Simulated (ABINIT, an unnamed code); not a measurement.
# TlBr (Pm-3m): G0W0 on several meshes in ABINIT, part 2 of 2

Aim: the GW shift of TlBr (Pm-3m) against the k mesh.

ABINIT 10.8.3.22 (patched build); PBE and many-body steps on it, plane waves. Known limits of the many-body steps: not at the basis limit; exchange with frozen shells missing; no spin-orbit coupling; coarse k mesh.

So far. Step 4 (2×2×2): The gap on the mesh goes from 1.86 eV to 2.33 eV, a correction of +0.47 eV. Step 5 (Empty states on the mesh, 4×4×4 mesh, 55 bands): On this mesh the gap is 1.863 eV.

## Step 7: 4×4×4

This step: G0W0 on PBE, plane waves, norm-conserving pseudopotentials.

Input file run.abi:

```
acell 3*1.0 Angstrom
rprim 
  3.980000000000 0.000000000000 0.000000000000
  0.000000000000 3.980000000000 0.000000000000
  0.000000000000 0.000000000000 3.980000000000
ntypat 2
znucl 81 35
natom 2
typat 1 2
xred 
  0.000000000000 0.000000000000 0.000000000000
  0.500000000000 0.500000000000 0.500000000000
pp_dirpath "pseudos"
pseudos "Tl.upf, Br.upf"
ecut 27
ngkpt 4 4 4
nshiftk 1
shiftk 0 0 0
kptopt 1
chksymbreak 0
istwfk *1
occopt 1
irdwfk 1
optdriver 4
nband 51
gwcalctyp 0
ecutsigx 27
symsigma 1
nkptgw 2
kptgw 
  0.5000000000 0.0000000000 0.0000000000
  0.0000000000 0.0000000000 0.0000000000
bdgw 
  8 13
  8 12
ecuteps 4.2
irdscr 1
ppmodel 1
indata_prefix "in"
outdata_prefix "out"
tmpdata_prefix "tmp"
```

Run with:

```bash
> abinit run.abi > log
```

Numbers of over 12 decimals in the logs are rounded to 6 here.

The program printed:

```text
.Version 10.8.3.22 of ABINIT. v10.8.2 released Aug 2026.

 Symmetries : space group Pm -3 m (#221); Bravais cP (primitive cubic)
[... echo of the input left out ...]
== DATASET  1 ==================================================================
-   mpi_nproc: 1, omp_nthreads: -1 (-1 if OMP is not activated)

--- !DatasetInfo
iteration_state: {dtset: 1, }
dimensions: {natom: 2, nkpt: 10, mband: 51, nsppol: 1, nspinor: 1, nspden: 1, mpw: 2897, }
cutoff_energies: {ecut:  27.0, pawecutdg:  -1.0, }
electrons: {nelect:   2.00000000E+01, charge:   0.00000000E+00, occopt:   1.00000000E+00, tsmear:   1.00000000E-02, }

 SIGMA: Calculation of the GW corrections

 Based on a program developped by R.W. Godby, V. Olevano, G. Onida, and L. Reining.
 Incorporated in ABINIT by V. Olevano, G.-M. Rignanese, and M. Torrent.
.Using double precision arithmetic ; gwpc =  8

[... cell and pseudopotentials left out ...]
--------------------------------------------------------------------------------

 ==== K-mesh for the wavefunctions ====
 Number of points in the irreducible wedge :    10
[... list of points left out ...]
 Together with 48 symmetry operations and time-reversal symmetry
 yields    64 points in the full Brillouin Zone.

 ==== Q-mesh for screening function ====
 Number of points in the irreducible wedge :    10
[... list of points left out ...]
 Together with 48 symmetry operations and time-reversal symmetry
 yields    64 points in the full Brillouin Zone.

 vcoul_init : cutoff-mode = AUXILIARY_FUNCTION
 q-points for optical limit:   1
     1)      0.000010    0.000020    0.000030
 setmesh: FFT mesh size selected  =    36x   36x   36
          total number of points  =        46656

 Number of electrons calculated from density =   20.0000; Expected =   20.0000
[...]
number of omega for Sigma on real axis              0
 max omega for Sigma on real axis  [eV]           0.00
 zcut for avoiding poles [eV]                     0.10

 EPSILON^-1 parameters (SCR file):
 dimension of the eps^-1 matrix on file            179
 dimension of the eps^-1 matrix used               179
 number of plane-waves for wavefunctions          2897
 number of bands                                    51
 number of q-points in IBZ                          10
 number of frequencies                               2
 number of real frequencies                          1
 number of imag frequencies                          1

 matrix elements of self-energy operator (all in [eV])

 Perturbative Calculation

--- !SelfEnergy_ee
iteration_state: {dtset: 1, }
kpoint     : [   0.500,    0.000,    0.000, ]
spin       : 1
KS_gap     :    1.863
QP_gap     :    2.605
Delta_QP_KS:    0.742
data: !SigmaeeData |
     Band     E0 <VxcDFT>   SigX SigC(E0)      Z dSigC/dE  Sig(E)    E-E0       E
        8   1.391 -13.039 -16.517   2.951   0.784  -0.276 -13.452  -0.412   0.979
        9   1.391 -13.039 -16.517   2.951   0.784  -0.276 -13.452  -0.412   0.979
       10   2.190 -13.337 -15.807   1.841   0.797  -0.254 -13.839  -0.501   1.689
[...]
--- !SelfEnergy_ee
iteration_state: {dtset: 1, }
kpoint     : [   0.000,    0.000,    0.000, ]
spin       : 1
KS_gap     :    8.318
QP_gap     :    9.509
Delta_QP_KS:    1.191
data: !SigmaeeData |
     Band     E0 <VxcDFT>   SigX SigC(E0)      Z dSigC/dE  Sig(E)    E-E0       E
[...]
11   9.211  -8.096  -3.650  -3.674   0.820  -0.220  -7.463   0.632   9.843
       12   9.211  -8.096  -3.650  -3.674   0.820  -0.220  -7.463   0.632   9.843

== END DATASET(S) ==============================================================
================================================================================

 -outvars: echo values of variables after computation  --------
           etotal      0.0000000000E+00
            nband          51
             nkpt          10
          spgroup         221
 [... the other variables as echoed above ...]

 Calculation completed.
```

This step gave:

```
G0W0 gap on the points computed              : 2.605 eV
starting gap on the mesh                     : 1.863 eV
k of the valence top                         : 0.5, 0, 0
k of the conduction bottom                   : 0.5, 0, 0
Z at the valence top                         : 0.797
Z at the conduction bottom                   : 0.824
least direct G0W0 gap on the computed points : 2.605 eV
```

Against G0W0 in ABINIT (2×2×2 mesh, 51 bands, screening to 114.3 eV, Godby-Needs plasmon pole), the gap moves by +0.275 eV.

## Step 8: Side by side

```
  run   mesh  bands  screening cutoff (eV)  DFT gap (eV)  gap on the mesh (eV)  direct (eV)  ε∞ used
2×2×2  2×2×2     51                  114.3         1.863                 2.330        2.330    15.96
4×4×4  4×4×4     51                  114.3         1.863                 2.605        2.605     6.51
```

## Step 9: Summary of results

| Property | Result |
| --- | --- |
| 2×2×2 | 2.330 eV |
| 4×4×4 | 2.605 eV |
| known limits | not at the basis limit; exchange with frozen shells missing; no spin-orbit coupling; coarse k mesh |

4×4×4: +0.275 eV against 2×2×2. Bands and cutoff are finite, so the gap is not at the basis limit. The miss can reach some tenths of an eV and take either sign; the mesh is an error of its own. In the G0W0 runs levels were corrected at 2 k points alone, so a gap called «on the mesh» is the least over those, and an edge elsewhere would be missed. The 2×2×2 mesh is coarse for this cell, which bears on the long-range parts of exchange and screening. Where an edge is built on 6p states of lead, bismuth or thallium, scalar-relativistic gaps usually stand too wide, by a few tenths to over one eV. The norm-conserving file of at least one element keeps a d shell over frozen s and p shells of the same row. Exchange with those shells is missing from the self-energy, an error of 0.3 to 0.9 eV in cases checked, whose sign depends on which edge lies on those atoms. The many-body steps are scalar-relativistic: spin-orbit coupling is not in them.

[Paths, hosts, dates, memory and timing lines, banners, echoed tables and standing remarks are left out of the program output.]

[Logs are printed without paths, hosts, clocks, repeated set-up lines and the standing remarks that a program may print on its own settings, such as how far it seeks lower states.]

[Runs of the session that timed out or met a known fault of the program may be left out.]

[Hosts, paths, dates, database ids (printed as entryN), source tags and the programs' standing remarks are cut or masked in the printed files.]

[G0W0 gaps are taken among the corrected bands and points alone; a level outside them can change the order at an edge.]

[Where the unnamed code stands beside ABINIT at settings called matched, ABINIT's density can come from a denser mesh and the files from another edition; pairs whose starting gaps differed by over 0.03 eV were left out, so agreement reads better than it is.]
